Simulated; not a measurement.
**Predicting a coupling of CrAu4 from a short series in isotropic strain**

One exchange coupling of CrAu4 was computed for several values of isotropic strain. Fit a simple law to all rows but one, and predict the row left out.

Method: PBEsol; plane-wave spin-polarised DFT, collinear, PAW, exchange couplings from one run's states; PAW set soft_1.

In doubt: couplings from runs with rigid moments are approximate, which bears on exchange couplings and what follows from them.

## Step 1: Set-up

The structure is tetragonal, space group I4/m (No. 87). Conventional cell: a = 6.486 Å, b = 6.486 Å, c = 4.076 Å, α = 90.00°, β = 90.00°, γ = 90.00°. Cr has 12 Au at 2.88 to 2.90 Å nearest. Nearest to Au lie 9 Au at 2.86 to 2.95 Å and 3 Cr at 2.88 to 2.90 Å. Farther neighbours are not listed.

## Step 2: The reference run

Contents of input.yaml:

```yaml
crystal:
  lattice:
    - [-6.4864093902, 6.4864093902, 4.07631688]
    - [0.0, 0.0, 4.07631688]
    - [0.0, 6.4864093902, 0.0]
  atoms:
    - { symbol: Cr, position: [0.0, 0.0, 0.0], spin: 3.5 }
    - { symbol: Cr, position: [0.5, 0.0, 0.0], spin: -3.5 }
    - { symbol: Au, position: [0.7968045, 0.2031955, 0.80562496] }
    - { symbol: Au, position: [0.2968045, 0.2031955, 0.80562496] }
    - { symbol: Au, position: [0.7031955, 0.7968045, 0.19437504] }
    - { symbol: Au, position: [0.2031955, 0.7968045, 0.19437504] }
    - { symbol: Au, position: [0.60242946, 0.39757054, 0.60076604] }
    - { symbol: Au, position: [0.10242946, 0.39757054, 0.60076604] }
    - { symbol: Au, position: [0.89757054, 0.60242946, 0.39923396] }
    - { symbol: Au, position: [0.39757054, 0.60242946, 0.39923396] }
magnetization:
  spin_polarized: true
kpoints:
  mp_grid: { grid: [6, 12, 12] }
  band_path:
    path:
      - [0.0, 0.0, 0.0]
      - [0.5, 0.0, 0.5]
      - [0.0, 0.0, 0.5]
      - [0.0, 0.0, 0.0]
      - [0.5, 0.5, 0.0]
      - [1.0, 0.5, 0.5]
      - [0.5, 0.5, 0.5]
    npoints: 11
hamiltonian:
  xc: pbesol
  pseudopotentials: { kind: paw, paw: { folder: soft_1 }, xc_functional: pbe }
scf:
  occupations: { method: fermi_dirac, width: 0.1 }
  lower_state_search: "off"
output:
  write_bands: true
  eigenstates:
    nscf_kmesh: { grid: [6, 12, 12] }
    top_band: c180
    exchange_couplings: { magnetic: [{ species: Cr }] }
checkpoint:
  read: ground.run
```

Started as:

```bash
> dft run input.yaml --threads 4 --pin off --max-ram 8192MiB --backend cpu --events-out ev --progress --plain --runs-dir out
```

Numbers of over 12 decimals in the logs are rounded to 6 here.

The log of the run:

```text
[...]
k-point 0 ↑: bands = [... 86 lower, 17.9068, 17.9808, 18.2258, 18.2258, 19.4168, 19.8459, 20.3641, 20.5806, ... 19 higher]
  k-point 1 ↑: bands = [... 86 lower, 17.9581, 17.9880, 18.1719, 18.2231, 19.2838, 19.9856, 19.9902, 20.5710, ... 19 higher]
  k-point 2 ↑: bands = [... 86 lower, 17.9836, 18.1014, 18.1235, 18.2141, 19.0468, 19.8583, 20.2443, 20.5463, ... 19 higher]
  k-point 133 ↓: bands = [... 86 lower, 17.0117, 17.4663, 18.2029, 18.3681, 18.4345, 18.4804, 18.4804, 20.6537, ... 19 higher]
[key lines of the parts left out:]
SCF converged after 2 iterations
Magnetization: 0.0000 μB (90.0000 up, 90.0000 down)
Free energy (F): -110768.649291 eV
Fermi energy:    18.724747 eV
```

The job ended after 10 min (4 threads of Arm Neoverse V1, shared host; peak memory 4.1 GiB; 41 min of CPU time).

No rotation is typed; constrained moments failed or did not fit here, and the run fell back to rigid ones.

The state is antiferromagnetic, the couplings are taken by the formula for rigid moments, and E = −Σ J_ij e_i·e_j over ordered pairs of unit vectors. The series follows the Cr–Cr pairs at 4.08 Å that are the strongest in this run. The other runs scale the cell and the atoms with it by 1 + ε, without relaxing, and converge the same order anew.

## Step 3: The series

| strain ε (%) | J (meV) | mean-field temperature (K) | largest moment (μB) | cheapest rotation on the mesh | gap |
| --- | --- | --- | --- | --- | --- |
| -4 | 15.52 | 447 | 3.25 | not negative | none |
| -2 | 12.75 | 413 | 3.39 | not negative | none |
| 0 | 10.3 | 367 | 3.52 | not negative | none |
| +2 | ? | ? | ? | ? | ? |
| +4 | 6.345 | 252 | 3.74 | not negative | none |

The cheapest rotation is the lowest energy of a small turn of the moments; a negative one marks a state that is not the lowest by its couplings. Wanted: J at strain ε = +2 %.

## Step 4: The fit

J is a net of several terms, and no law is assured; as a first guess try a power of the distance, |J| ∝ d^(−n), a straight line of ln|J| against ln(1 + ε): ln|J| = a + b ln(1 + ε), with n = −b.

| x = ln(1 + ε) | y = ln\|J\| | x − x̄ | y − ȳ | fit |
| --- | --- | --- | --- | --- |
| -0.04082 | 2.742 | -0.0354 | 0.375 | 2.765 |
| -0.02020 | 2.546 | -0.0148 | 0.179 | 2.533 |
| 0 | 2.332 | 0.00545 | -0.0347 | 2.306 |
| 0.03922 | 1.848 | 0.0447 | -0.519 | 1.865 |

With x̄ = -0.005451 and ȳ = 2.367, least squares gives b = Σ(x − x̄)(y − ȳ)/Σ(x − x̄)² = -11.25 and a = ȳ − b x̄ = 2.306. At x = 0.01980 the line gives y = 2.083, so J = 8.03 meV.

## Step 5: Results

| Item | Value |
| --- | --- |
| J predicted by the fit | 8.03 meV |
| J of the withheld run | 8.19 meV |
| mean-field temperature of the withheld run | 313 K |
| largest moment of the withheld run | 3.63 μB |
| its cheapest rotation and gap | not negative, none |

The fit predicts 8.03 meV, and the withheld run gave 8.19 meV: a miss of 1.9 %. The line holds the rows used within 3 % of J.

**Limits.** Computed site moments are counted inside spheres whose size follows the cell. Couplings at rigid moments can miss size and sign. Atoms were strained with the cell and not relaxed. Temperatures are mean-field values for classical spins, which lie above the model's own transition. Against total energies, these couplings put the other orders at 15 meV («antiferro q=(0,0,1/2) +−», self-consistent 25), 68 meV («antiferro q=(0,1/2,0) +−», self-consistent 72) and 68 meV («ferro +», self-consistent 80) a magnetic atom above «antiferro q=(1/2,1/2,1/2) +−» (free energies at a smearing of 0.1 eV; pairs out to 11.2 Å, the last 1 Å of which moves the sums by up to 9.5 meV; q in fractions of the reciprocal vectors of the smallest cell). The cell is a computed entry of a database, at its computed volume; whether it is the phase that this substance takes at low temperature was not checked, so the results belong to this structure alone. The program's own search for lower states was off in the run that this rests on.

[Logs and program files are shortened in this print: banners, set-up blocks, solver, clock and traceback lines can be left out without a mark of their own.]

[Logs are printed without paths, hosts, clocks, repeated set-up lines and the standing remarks that a program may print on its own settings, such as how far it seeks lower states.]

[Hosts, paths, dates, database ids (printed as entryN), source tags and the programs' standing remarks are cut or masked in the printed files.]

[Where a cell is said to come from a database of computed structures, the database is the Materials Project.]
